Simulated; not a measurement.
# Mg (Im-3m, 1 atom in the cell): phonon inputs changed, part 2 of 2

Aim: a phonon run on Mg (Im-3m, 1 atom in the cell) at the usual settings, then tests of other inputs against it.

DFT PBEsol, scalar-relativistic, plane waves, PseudoDojo norm-conserving pseudopotentials.

So far, highest frequency on the path or at a solved wavevector (cm⁻¹): step 2 (response at finite wavevector) 256; step 4 (q mesh 2×2×2) 248.

This is not the structure that Mg takes at ambient pressure and room temperature (hexagonal, No. 194); it is a model or a phase of other conditions.

### 5. Test: a typed displacement of 0.002 Å

The change under test: a typed displacement of 0.002 Å. A short step drowns in force noise and a long one picks up anharmonic terms. Against the base run the input also has finite displacements, to which this key belongs, in place of linear response, in a 2×2×2 supercell.

Input file input.yaml:

```yaml
crystal:
  lattice:
    - [-1.7787033697, 1.7787033697, 1.7787033697]
    - [1.7787033697, -1.7787033697, 1.7787033697]
    - [1.7787033697, 1.7787033697, -1.7787033697]
  atoms:
    - { symbol: Mg, position: [0.0, 0.0, 0.0] }
kpoints:
  mp_grid: { grid: [16, 16, 16] }
hamiltonian:
  xc: pbesol
  pseudopotentials: { kind: nc, accuracy: standard }
scf:
  occupations: { method: methfessel_paxton, width: 0.15 }
output:
  eigenvalues: true
phonons:
  method: fd
  supercell: [2, 2, 2]
  temperatures: { t_max: 1000, t_step: 50 }
  qpath:
    path:
      - [[0.0, 0.0, 0.0], [0.5, -0.5, 0.5], [0.0, 0.0, 0.5], [0.0, 0.0, 0.0], [0.25, 0.25, 0.25], [0.5, -0.5, 0.5]]
      - [[0.25, 0.25, 0.25], [0.0, 0.0, 0.5]]
    npoints: 10
  amplitude: 0.002
```

On the command line:

```console
> dft run input.yaml --threads 4 --pin off --max-ram 7168MiB --backend cpu --events-out ev --progress --plain --runs-dir out
```

Numbers of over 12 decimals in the logs are rounded to 6 here.

What it wrote:

```text
[...]
Crystal: 8 atoms, lattice volume = 180.078 Å³
Basis set: ecut = 1142.878222 eV, 15707 PW (Γ), exchange–correlation on 144×144×144 points (8 copies of the dense FFT grid, shifted against one another)
Bands: 50, of which v1, the nominal top of the filled ones, is band 40 counted from 1 (39 counted from 0)
Symmetry: 384 space group operations
k-points: 29 of 512
[...]
SCF iter   1: F=—  HF=-12910.074733 eV  |F-HF|=—  |Δ(HF+E_count)|=         —  Δρ=6.68e-8  dr2=3.38e-12  ethr=1.00e-12  ⟨swp⟩=4.1  Hψ=3964  notcnv=0
[...]
SCF iter   2: F=-12910.074733 eV  HF=-12910.074733 eV  |F-HF|=3.64e-12  |Δ(HF+E_count)|=  1.82e-12  S|Δr|=    0.00e0  Δρ=2.65e-8  dr2=9.84e-13  ethr=1.00e-12  ⟨swp⟩=3.0  Hψ=3904  notcnv=0
SCF 1 converged in 2 iterations: F = -12910.074733 eV  dr2 = 9.84e-13
Symmetry: 8 space group operations
k-points: 59 of 512 (time reversal used)
iter 1 solved again at ethr=6.96e-7 eV; its pass at ethr=3.10e-3 eV (dr2=5.57e-4 eV) is discarded
[...]
SCF iter   7: F=-12910.074728 eV  HF=-12910.074728 eV  |F-HF|=1.46e-11  |Δ(HF+E_count)|=  9.09e-12  S|Δr|=    0.00e0  Δρ=3.26e-8  dr2=1.07e-12  ethr=1.00e-12  ⟨swp⟩=5.9  Hψ=11970  notcnv=0
SCF 2 converged in 7 iterations: F = -12910.074728 eV  dr2 = 1.07e-12
SCF converged after 2 iterations
[...]
Free energy (F): -12910.074733 eV
[...]
Internal energy: -12910.074890 eV  (E = F + TS)
E sigma→0 (E₀):  -12910.074772 eV
Entropy (-TS):   0.000157 eV (0.020 meV/atom)
Fermi energy:    5.756622 eV
[...]
--- Band table (eV; the first three rows and the last of 29) ---
  k-point 0: bands = [... 36 lower, 4.2218, 4.2218, 4.2218, 4.8297, 4.8297, 4.8297, 4.8297, 4.8297, ... 6 higher]
  k-point 1: bands = [... 36 lower, 3.8406, 3.8406, 4.3067, 4.9205, 5.3820, 5.3820, 5.3820, 5.3820, ... 6 higher]
  k-point 2: bands = [... 36 lower, 3.4229, 3.4229, 4.5615, 5.1913, 6.3099, 6.3099, 6.3099, 6.3099, ... 6 higher]
  k-point 28: bands = [... 36 lower, 1.6457, 1.6457, 6.9400, 6.9400, 6.9400, 6.9400, 6.9400, 6.9400, ... 6 higher]
--- Phonons: 1 displaced member + reference (amplitude 0.002 Å, Σ member SCF iterations 7) ---
  symmetry images taken by strict's conditions (phonons.symmetry_images: auto; settled by no image being taken that strict refuses)
  ASR residual: 1.705e-3 → 0.000e0 eV/Å²; symmetrization residual: 2.220e-15 eV/Å²
  largest component of a force at the reference: 2.0e-28 eV/Å
  ASR residual per site (eV/Å²): 1.71e-3
  Γ frequencies (cm⁻¹): 0.00 0.00 0.00
[...]
```

Elapsed: 35 s, on 4 threads of Arm Neoverse V2, shared host; peak memory 2.1 GiB; 2.3 min of CPU time.

Numbers from this step:

* atoms in the supercell: 8
* sum-rule residual before enforcement: 0.001705 eV/Å²
* lowest frequency on the path: -32.45 cm⁻¹
* highest frequency on the path or at a solved wavevector: 255.7 cm⁻¹

With no gap, or one that is small against the smearing, the frequencies hang on the k mesh and the smearing, most of all near Kohn anomalies.

### 6. Test: Fermi-Dirac smearing 0.25 eV

The change under test: Fermi-Dirac smearing 0.25 eV. Smearing changes how the states near the Fermi level or the gap screen a displacement. Against the base run the input also has a 2×2×2 q mesh.

input.yaml: that of step 5 with these lines changed.

```diff
@@ -13,3 +13,3 @@
 scf:
-  occupations: { method: methfessel_paxton, width: 0.15 }
+  occupations: { method: fermi_dirac, width: 0.25 }
 output:
@@ -17,4 +17,4 @@
 phonons:
-  method: fd
-  supercell: [2, 2, 2]
+  method: dfpt
+  qmesh: [2, 2, 2]
   temperatures: { t_max: 1000, t_step: 50 }
@@ -25,2 +25 @@
     npoints: 10
-  amplitude: 0.002
```

What it wrote:

```text
[...]
Crystal: 1 atoms, lattice volume = 22.510 Å³
Basis set: ecut = 1142.878222 eV, 1985 PW (Γ), exchange–correlation on 72×72×72 points (8 copies of the dense FFT grid, shifted against one another)
Bands: 9, of which v1, the nominal top of the filled ones, is band 5 counted from 1 (4 counted from 0)
Symmetry: 48 space group operations
k-points: 145 of 4096
[...]
SCF iter   1: F=—  HF=-1613.814603 eV  |F-HF|=—  |Δ(HF+E_count)|=         —  Δρ=1.43e-2  dr2=5.08e-2  ethr=3.10e-3  ⟨swp⟩=5.3  Hψ=9649  notcnv=0
[...]
SCF iter   8: F=-1613.803813 eV  HF=-1613.803813 eV  |F-HF|=2.27e-12  |Δ(HF+E_count)|=  2.54e-10  Δρ=1.90e-7  dr2=3.05e-12  ethr=1.00e-12  ⟨swp⟩=4.8  Hψ=6123  notcnv=0
SCF 1 converged in 8 iterations: F = -1613.803813 eV  dr2 = 3.05e-12
[...]
SCF converged after 8 iterations
Free energy (F): -1613.803813 eV
[...]
Internal energy: -1613.716079 eV  (E = F + TS)
E sigma→0 (E₀):  -1613.759946 eV
Entropy (-TS):   -0.087734 eV (-87.734 meV/atom)
Fermi energy:    5.745029 eV
[...]
--- Band table (eV; the first three rows and the last of 145) ---
[...]
ASR residual: 2.406e-3 → 0.000e0 eV/Å²; symmetrization residual: 1.301e-18 eV/Å²
  ASR residual per site (eV/Å²): 2.41e-3
  Γ frequencies (cm⁻¹): 0.00 0.00 0.00
--- Phonons (arbitrary-q DFPT): 3 irreducible q on the 2×2×2 mesh ---
[...]
interpolated dispersion: 62 rows × 3 modes
[...]
```

The job ended after 22 s (4 threads; peak memory 1.8 GiB).

Numbers from this step:

* sum-rule residual before enforcement: 0.002406 eV/Å²
* lowest frequency on the path: -34.59 cm⁻¹
* highest frequency on the path or at a solved wavevector: 252.3 cm⁻¹
* lowest mode on the q mesh (acoustic modes at Γ apart): -34.59 cm⁻¹

Frequencies (cm⁻¹) solved at each irreducible wavevector; negative means imaginary. Frequencies by wavevector, by row:

| q in reciprocal lattice units | star | mode 1 | mode 2 | mode 3 |
| --- | --- | --- | --- | --- |
| 0 0 0 | 1 | 0 | 0 | 0 |
| 0 0 -0.5 | 6 | -34.6 | 184.8 | 252.3 |
| -0.5 -0.5 -0.5 | 1 | 238.2 | 238.2 | 238.2 |

With Fermi-Dirac smearing 0.25 eV the modes at the wavevectors that both meshes hold move by up to 3.4 cm⁻¹.

### 7. Outcome

```
highest frequency, base (4×4×4)                            : 256 cm⁻¹
highest frequency, shifted k mesh (2×2×2)                  : 248 cm⁻¹
highest frequency, a typed displacement of 0.002 Å (2×2×2) : 256 cm⁻¹
highest frequency, Fermi-Dirac smearing 0.25 eV (2×2×2)    : 252 cm⁻¹
```

**Reading.** Of the tests that ran, the largest move (8.0 cm⁻¹) comes with shifted k mesh. With Anderson mixing at beta 1.5 the run was refused at the start: mixing far too strong. With shifted k mesh the modes at the wavevectors that both meshes hold move by up to 8.0 cm⁻¹. With Fermi-Dirac smearing 0.25 eV the modes at the wavevectors that both meshes hold move by up to 3.4 cm⁻¹. The base run itself has imaginary modes: it ran to its end, but the structure is not a minimum. With no gap, or one that is small against the smearing, the frequencies hang on the k mesh and the smearing, most of all near Kohn anomalies. A phonon run warned that its eigensolver left some bands unconverged in a pass. These are harmonic frequencies at zero temperature: anharmonic shifts, linewidths and thermal expansion are left out.

[Logs are printed without paths, hosts, clocks, repeated set-up lines and the standing remarks that a program may print on its own settings, such as how far it seeks lower states.]

[Hosts, paths, dates, database ids (printed as entryN), source tags and the programs' standing remarks are cut or masked in the printed files.]
